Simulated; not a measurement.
## Bands by layer and vacuum level of the (001) face of hcp Hf (6-atom slab)

How far below the vacuum do the levels of the (001) face of hcp Hf (6-atom slab) lie, and where along the normal do they sit? Spin–orbit coupling is left out of the bands unless a step names it.

Method: DFT, PBEsol, plane-wave PAW, default files, scalar-relativistic.

This is a report of a sequence of runs, with most program output left out.

### Step 1. The structure

The structure is hexagonal, space group P6_3/mmc (No. 194). Conventional cell: a = 3.197 Å, b = 3.197 Å, c = 5.058 Å, α = 90.00°, β = 90.00°, γ = 120.00°. Nearest to Hf lie 12 Hf at 3.13 to 3.20 Å.

### Step 2. The crystal that the slab is cut from

The crystal itself, as given and without relaxation, is the reference for what the surface changes.

input.yaml

```yaml
crystal:
  lattice:
    - [3.1967, 0.0, 0.0]
    - [-1.59835, 2.7684234083, 0.0]
    - [0.0, 0.0, 5.0578]
  atoms:
    - { symbol: Hf, position: [0.6666666667, 0.3333333333, 0.75] }
    - { symbol: Hf, position: [0.3333333333, 0.6666666667, 0.25] }
kpoints:
  mp_grid: { grid: [12, 12, 6] }
scf:
  occupations: { method: fermi_dirac, width: 0.05 }
  n_extra_bands: 4
hamiltonian:
  xc: pbesol
  pseudopotentials: { kind: paw }
output:
  forces: true
  stress: true
```

Run with:

```
$ dft run input.yaml --threads 4 --pin off --max-ram 12288MiB --backend cpu --events-out ev --progress --plain --runs-dir out
```

It took 1.7 s on 4 threads of Arm Neoverse V1, shared host; peak memory 0.38 GiB; 4.9 s of CPU time.

This step gave:

| Quantity | Value |
| --- | --- |
| free energy | -31196.0374 eV |
| energy at zero smearing | -31196.0304 eV |
| smearing term TS | 0.01393 eV |
| Fermi energy | 19.75 eV |
| symmetry operations | 24 |
| pressure | -3.706 GPa |

At this lattice the functional leaves a pressure of -3.7 GPa, which narrows the bands against the functional's own equilibrium.

The run ends at a pressure of -3.71 GPa.

### Step 3. Relaxation

System of this step: Hf. The cell holds 6 atoms: 6 Hf. Cell: a = 3.197 Å, b = 3.197 Å, c = 26.645 Å, α = 90.0°, β = 90.0°, γ = 120.0°. It derives from Hf. How the cell was made: stoichiometric; both faces alike. Regions: L1, 1 atom (1 Hf); L2, 1 atom (1 Hf); L3, 1 atom (1 Hf); mid, 1 atom (1 Hf); rest, 2 atoms (2 Hf). Vacuum lies along c.

Levels and vacuum steps follow bond lengths, so the atoms are relaxed first. 2 atoms are held to stand for the bulk.

input.yaml

```yaml
crystal:
  lattice:
    - [3.1967, 0.0, 0.0]
    - [-1.59835, 2.7684234083, 0.0]
    - [0.0, 0.0, 26.6445]
  atoms:
    - { symbol: Hf, position: [0.333333333, 0.666666667, 0.737281615] }
    - { symbol: Hf, position: [0.666666667, 0.333333333, 0.642368969] }
    - { symbol: Hf, position: [0.333333333, 0.666666667, 0.547456323] }
    - { symbol: Hf, position: [0.666666667, 0.333333333, 0.452543677] }
    - { symbol: Hf, position: [0.333333333, 0.666666667, 0.357631031] }
    - { symbol: Hf, position: [0.666666667, 0.333333333, 0.262718385] }
kpoints:
  mp_grid: { grid: [12, 12, 1] }
scf:
  occupations: { method: fermi_dirac, width: 0.05 }
  n_extra_bands: 8
hamiltonian:
  xc: pbesol
  pseudopotentials: { kind: paw }
output:
  forces: true
  write_potential: true
  volumetric_format: []
relax:
  f_tol: 0.03
  max_steps: 45
  constraints: [{ sites: [2, 3] }]
```

Elapsed: 29 s, on 4 threads; peak memory 0.9 GiB.

The steps of the relaxation:

```
step  energy less that of the first step (eV)  largest force component (eV/Å)
   1                                   0.0000                          0.8357
   2                                  -0.1472                          0.6284
   3                                  -0.1877                          0.1292
   4                                  -0.1899                          0.0092
   5                                  -0.1899                          0.0093
```

The run keeps the 12 symmetry operations that it works with, so distortions that break them were not tested.

The atoms that moved most (Å):

```
atom     dx     dy      dz  length
 Hf6  0.000  0.000   0.190   0.190
 Hf1  0.000  0.000  -0.190   0.190
 Hf5  0.000  0.000  -0.011   0.011
 Hf2  0.000  0.000   0.011   0.011
```

The relaxed structure:

```xyz
6
Lattice="3.1967 0.0000 0.0000 -1.5984 2.7684 0.0000 0.0000 0.0000 26.6445" Properties=species:S:1:pos:R:3
Hf    0.0000    1.8456   19.4547
Hf    1.5984    0.9228   17.1264
Hf    0.0000    1.8456   14.5867
Hf    1.5984    0.9228   12.0578
Hf    0.0000    1.8456    9.5181
Hf    1.5984    0.9228    7.1898
```

Numbers from this step:

```yaml
free_energy: -93586.0512 eV
energy_at_zero_smearing: -93586.0233 eV
smearing_term_ts: 0.05580 eV
fermi_energy: 9.405 eV
symmetry_operations: 12
work_function_upper_face: 4.413 eV
work_function_lower_face: 4.413 eV
```

The relaxation ends 32 meV an atom lower, with a largest force component of 0.0093 eV/Å on the free atoms.

### Step 4. Layer-resolved bands, DOS and potential

The main run: bands along the zone's path, each state's share in the top and middle regions, the DOS and the planar potential.

input.yaml

```yaml
crystal:
  lattice:
    - [3.1967, 0.0, 0.0]
    - [-1.59835, 2.7684234083, 0.0]
    - [0.0, 0.0, 26.6445]
  atoms:
    - { symbol: Hf, position: [0.3333333333, 0.6666666667, 0.7301593] }
    - { symbol: Hf, position: [0.6666666667, 0.3333333333, 0.6427731072] }
    - { symbol: Hf, position: [0.3333333333, 0.6666666667, 0.547456323] }
    - { symbol: Hf, position: [0.6666666667, 0.3333333333, 0.452543677] }
    - { symbol: Hf, position: [0.3333333333, 0.6666666667, 0.3572268928] }
    - { symbol: Hf, position: [0.6666666667, 0.3333333333, 0.2698407] }
kpoints:
  mp_grid: { grid: [12, 12, 1] }
scf:
  occupations: { method: fermi_dirac, width: 0.05 }
  n_extra_bands: 9
hamiltonian:
  xc: pbesol
  pseudopotentials: { kind: paw }
output:
  forces: true
  write_potential: true
  volumetric_format: []
  efg: { contact_densities: true }
  dos:
    projected: true
    de: 0.05
    e_range: [-30, 12]
    method: { smearing: { sigma: 0.15, scheme: gaussian } }
  eigenstates:
    kpoints:
      - [0.33333333, 0.33333333, 0.0]
      - [0.31666667, 0.31666667, 0.0]
      - [0.3, 0.3, 0.0]
      - [0.28333333, 0.28333333, 0.0]
      - [0.26666667, 0.26666667, 0.0]
      - [0.25, 0.25, 0.0]
      # [... 40 more points ...]
      - [0.36666667, 0.26666667, 0.0]
      - [0.35, 0.3, 0.0]
    e_range: [-8.0, 4.0]
    unfold:
      supercell_matrix: [[1, 0, 0], [0, 1, 0], [0, 0, 1]]
      layers:
        axis: 3
        edges: [0.119716, 0.404885, 0.404985, 0.595015, 0.595115, 0.880283]
```

Elapsed: 26 s, on 4 threads; peak memory 1.1 GiB; 98 s of CPU time.

Numbers from this step:

| Property | Result |
| --- | --- |
| zero of energy | Fermi level |
| share of occupied states in no projected shell | 0.0038 of the occupied states in the window |
| DOS at the Fermi level | 6.683 states/eV/cell |
| work function, upper face | 4.414 eV |
| work function, lower face | 4.414 eV |

A(k,E), total over k along the path and E. Zero: Fermi level.

Ten even steps from '_' (0.0 eV⁻¹) to '@' (15.5 eV⁻¹), each cell a mean:
```
______::--::::----==##@@@@@@##++------==++++==----::::..____
..::::::....::::::::--==--==--::..::..::::......::----::::..
**==------::......----::::::--==::....__..::::::::----++++**
--==--..______::--::::::::::::::----::::..__________::::----
____::--::::------::..______..::----::....__________________
::::----==--==--..______________..::----::::----------::::::
============::..____________________..::::::::..::::::--====
##::....__....__________________________..............--==##
::++--::........____________________......__________::--==::
____::......__..__________________......::::::..::----::____
______::..__..__..______________....__......::----::::______
________....__..__....______....____..__....------::________
________....____..__..........________....::..______________
__________..______..__________..____......__________________
____________..______..........____..__..____________________
____________....__..________________..______________________
________________..__..______..____..________________________
________________....____..______..__________________________
____________________..______..__..__________________________
__________________..........__..____________________________
______________________......________________________________
____________________________________________________________
```
Columns: k along the path (Å⁻¹) from 0 to 3.10; rows upwards: E (eV) from -7.7 to 1.29.

A(k,E), top over k along the path and E. Zero: Fermi level.

Ten even steps from '0' (0.00 eV⁻¹) to '9' (5.48 eV⁻¹), each cell a mean:
```
000332233479998533344533323100
133211222224333212111111233221
643332111332223320001333333566
343000023322322333331000002223
002323333210001233100000000000
223342431000000012332122222232
444455200000000000122222222333
621101100000000000001111111246
243210100000000000110000002332
002111010000000001112211233200
000110101000000011011233331000
000011010110000110101122210000
000001000011111000011100000000
000001000100100100111000000000
000000100011111001110000000000
000000010100000000100000000000
000000001010001001000000000000
000000001100000010000000000000
000000000010001100000000000000
000000000001110000000000000000
000000000000000000000000000000
000000000000000000000000000000
```
Columns: k along the path (Å⁻¹) from 0 to 3.10; rows upwards: E (eV) from -7.7 to 1.29.

A(k,E), middle over k along the path and E. Zero: Fermi level.

Ten even steps from '_' (0.00 eV⁻¹) to '@' (4.58 eV⁻¹), each cell a mean:
```
______..------======**%%@@%%**==------++++##++====::..______
........::::==--::::==++==++++::::--::--==::::::--==::......
==--==++++==::....++==========++--..::..__........::--======
====--..______::==::............--==....____________::--====
____::--::::--==::--..______..::::::==--::..__________..____
__..----==++==--::______________..--::::--==++++++++++--::__
++**======--::..__________________..::::..............--++**
@@--..........__________________________......::....::++**@@
--##==--::......____________________::::..________..--::++--
____--......__....________________::....::::::::::--::==..__
______--..__..__....__________..::____........::..::==______
______..::..__..__..::______....____..__....==++++--________
________::__..__..____::::::..__..____....--..______________
__________..__..__..__________..____..__::__________________
__________....______..........____..__::____________________
____________..____..________________..______________________
______________..____..______..____....______________________
______________....______....____....________________________
________________....____________..__________________________
__________________....______....____________________________
______________________::::::..______________________________
____________________________________________________________
```
Columns: k along the path (Å⁻¹) from 0 to 3.10; rows upwards: E (eV) from -7.7 to 1.29.

Peaks of A(k,E) at the labelled points: for each region the eleven nearest the zero at most, each over 6 % of that point's highest, and the highest may be left out; weight and spread sum the levels within three half widths or 0.3 eV, so near peaks share levels. Peaks of the spectral function, the first 40 of 78 rows:

```
point  weight on  E (eV)  A (1/eV)  weight near the peak  rms spread of levels (eV)
    K      total   -2.06       7.9                     4                      0.095
    K      total   -1.82     20.57                     7                      0.129
    K      total   -1.76     19.23                     7                      0.129
    K      total    -1.6     9.251                     8                      0.186
    K      total   -1.38     13.58                     5                      0.176
    K      total   -1.14     13.58                     4                      0.122
    K      total   -0.06     13.79                     6                      0.113
    K      total    0.18      22.9                     6                      0.113
    K      total     0.5     13.46                     4                       0.15
    K        top   -2.06     2.344                 1.415                      0.088
    K        top   -1.82     6.502                 2.095                      0.129
    K        top    -1.6     2.841                  2.25                       0.18
    K        top   -1.38     3.192                 1.746                      0.184
    K        top   -1.14     6.412                 1.417                      0.115
    K        top   -0.06     4.062                 2.171                      0.108
    K        top     0.2     9.094                 2.171                      0.108
    K        top     0.5     5.322                 1.775                      0.149
    K     middle   -2.06     3.208                 1.168                      0.109
    K     middle   -1.76     10.09                 2.806                      0.127
    K     middle   -1.62     3.602                 3.496                      0.186
    K     middle   -1.38     7.184                 1.507                      0.108
    K     middle   -0.06     5.659                 1.657                       0.11
    K     middle    0.16     5.338                 1.657                       0.11
    K     middle     0.5     2.818                  0.45                      0.078
    Γ      total   -7.16     6.435                     1                          0
    Γ      total   -6.62     6.414                     1                          0
    Γ      total   -5.76     6.329                     1                          0
    Γ      total   -4.78     6.252                     1                          0
    Γ      total   -4.08      6.48                     1                          0
    Γ      total   -3.76     6.415                     1                          0
    Γ      total   -0.18     12.67                     2                      0.002
    Γ      total    0.46      12.8                     2                      0.002
    Γ      total    0.96     31.77                     9                      0.086
    Γ      total    1.08     21.85                     9                      0.086
    Γ        top   -7.16     1.514                 0.233                          0
    Γ        top   -6.62     2.758                 0.432                          0
    Γ        top   -5.76     2.048                 0.323                          0
    Γ        top   -4.78     1.989                 0.318                          0
    Γ        top   -4.08     2.806                 0.438                          0
    Γ        top   -3.76     1.665                 0.255                          0
```

The DOS has structure finer than the step of the table below, so its rows give means over 1 eV, whole bins alone (the curve runs from -30.0 to 1.02 eV). Peaks (eV: height): total -11.8: 138; Hf 4f -11.8: 138; Hf 5d -2.5: 4.97, -1.1: 8.70, 0.3: 8.32; Hf 6s -5.0: 1.04, -4.5: 1.43, -3.8: 1.67, -3.1: 1.49; Hf 6p* -1.1: 0.382, 0.3: 0.766.

* holds the states left over by the projection beside any projected weight of its own. DOS against E, zero at the Fermi level; means over each step; values in states/eV/cell:

```
E (eV)   total    Hf 4f    Hf 5d    Hf 6s   Hf 6p*  Hf 5p
   -13  2.0e-4   2.0e-4        0        0        0      0
   -12    75.6     75.6   0.0334  0.00465  0.00324      0
   -11    8.36     8.36  0.00411   4.9e-4   4.4e-4      0
   -10       0        0        0        0        0      0
    -9       0        0        0        0        0      0
    -8       0        0        0   3.4e-5        0      0
    -7   0.195        0  0.00159    0.191  0.00234      0
    -6   0.622        0   0.0278    0.580   0.0140      0
    -5    1.08   2.1e-4    0.164    0.883   0.0319      0
    -4    2.23   8.2e-4    0.934     1.23   0.0593      0
    -3    4.38  0.00263     3.16     1.12   0.0930      0
    -2    4.60  0.00331     4.08    0.404    0.110      0
    -1    7.82  0.00684     7.02    0.484    0.303      0
     0    7.07  0.00571     6.11    0.482    0.468      0
```

Sums over each group's atoms; a table of it gives point samples, which can step over narrow peaks. Table of DOS of the group by E, zero at the Fermi level; 7 of 20 lines; values in states/eV:

```
E (eV)  other layers: Hf 4f  layer 1: Hf 4f  layer 3: Hf 4f  middle: Hf 4f  layer 2: Hf 4f  other layers: Hf 5d  layer 1: Hf 5d
   -13                    0               0               0              0               0                    0               0
   -12                 34.5            33.9            13.9           13.9           0.506               0.0152         0.00666
   -11               0.0158               0          4.3e-5         4.3e-5          0.0158               5.8e-6          2.6e-6
   -10                    0               0               0              0               0                    0               0
    -9                    0               0               0              0               0                    0               0
    -8                    0               0               0              0               0                    0               0
    -7                    0               0               0              0               0               2.3e-4          1.5e-4
    -6                    0               0               0              0               0              0.00717         0.00386
    -5               6.3e-5               0          4.5e-5         4.5e-5               0               0.0431          0.0182
    -4               2.5e-4          1.3e-4          1.7e-4         1.7e-4          1.2e-4                0.242          0.0884
    -3               9.1e-4          4.5e-4          5.1e-4         5.1e-4          4.6e-4                 1.13           0.451
    -2               9.4e-4          4.0e-4          4.9e-4         4.9e-4          5.4e-4                 1.05           0.424
    -1              0.00285          9.9e-4         0.00126        0.00126         0.00186                 2.63            1.30
     0              0.00203          7.4e-4          6.8e-4         6.8e-4         0.00129                 2.06            1.40
```

This run's widths, added to any smearing of the DOS itself: Gaussian 0.2 eV, Lorentzian 0.1 eV. The intensity by binding energy, zero at the Fermi level; values in % of the maximum within 13 eV:

```
binding energy (eV)  21.2 eV   100 eV  1486.7 eV  5414.7 eV
                  0     37.5    0.650      0.401       2.16
                  2     46.0    0.744      0.505       2.72
                  4     11.0    0.228      0.175       1.21
                  6    0.589   0.0609     0.0586      0.328
                  8    0.103   0.0833     0.0817     0.0902
                 10   0.0562    0.379      0.378      0.381
                 12        -     85.7       75.3       74.5
                 14        -    0.248      0.237      0.237
                 16        -   0.0667     0.0643     0.0657
                 18        -   0.0306     0.0296     0.0311
                 20        -   0.0176     0.0170     0.0188
                 22        -   0.0114     0.0111     0.0135
                 24        -  0.00815    0.00796     0.0117
                 26        -  0.00637    0.00633     0.0142
                 28        -  0.00657    0.00706     0.0385
```

Maxima picked by a test of local sharpness, so broad peaks and shoulders can be missing; peaks within 0.45 eV of a curve's cut are left out. Valence peaks, by row:

```
photon energy (eV)  binding energy (eV)  height (% of the maximum within 13 eV)  main shell  its share (%)
              21.2                 2.45                                   55.84       Hf 5d          99.77
              21.2                 1.05                                     100       Hf 5d          99.61
              21.2                  0.2                                   63.73       Hf 5d          99.45
               100                11.85                                     100       Hf 4f          99.99
              1487                 11.8                                     100       Hf 4f          99.99
              5415                11.75                                     100       Hf 4f          99.96
              5415                 1.05                                   5.763       Hf 5d           94.1
```

The planar mean, electrostatic potential oscillates, so the rows of the table below give means over windows of 2.52 Å about each position, cut where the curve ends. Its maxima inside the range that stand out by 2 % of the span (Å: eV): 8.3: -1.73, 10.8: -0.488, 13.3: -0.596, 15.8: -0.488, 18.4: -1.73. Its minima: 7.1: -13.6, 9.5: -13.4, 12.0: -13.4, 14.7: -13.4, 17.2: -13.4, 19.5: -13.6.

From the Fermi level. Planar mean, electrostatic potential against z; means over each step:

```
z (Å)  planar mean, electrostatic potential (eV)
 1.26                                       4.41
 3.78                                       4.32
 6.30                                      -4.65
 8.82                                      -8.11
11.34                                      -7.21
13.86                                      -7.28
16.38                                      -7.18
18.90                                      -8.07
21.42                                       2.22
23.94                                       4.41
26.46                                       4.41
```

(Continued in part 2 of 3.)

[Logs are printed without paths, hosts, clocks, repeated set-up lines and the standing remarks that a program may print on its own settings, such as how far it seeks lower states.]

[Hosts, paths, dates, database ids (printed as entryN), source tags and the programs' standing remarks are cut or masked in the printed files.]

[Maps of the electrostatic potential energy from the program leave out the sawtooth potential of an applied field or a dipole correction, so their vacuum need not be flat; work functions include it.]
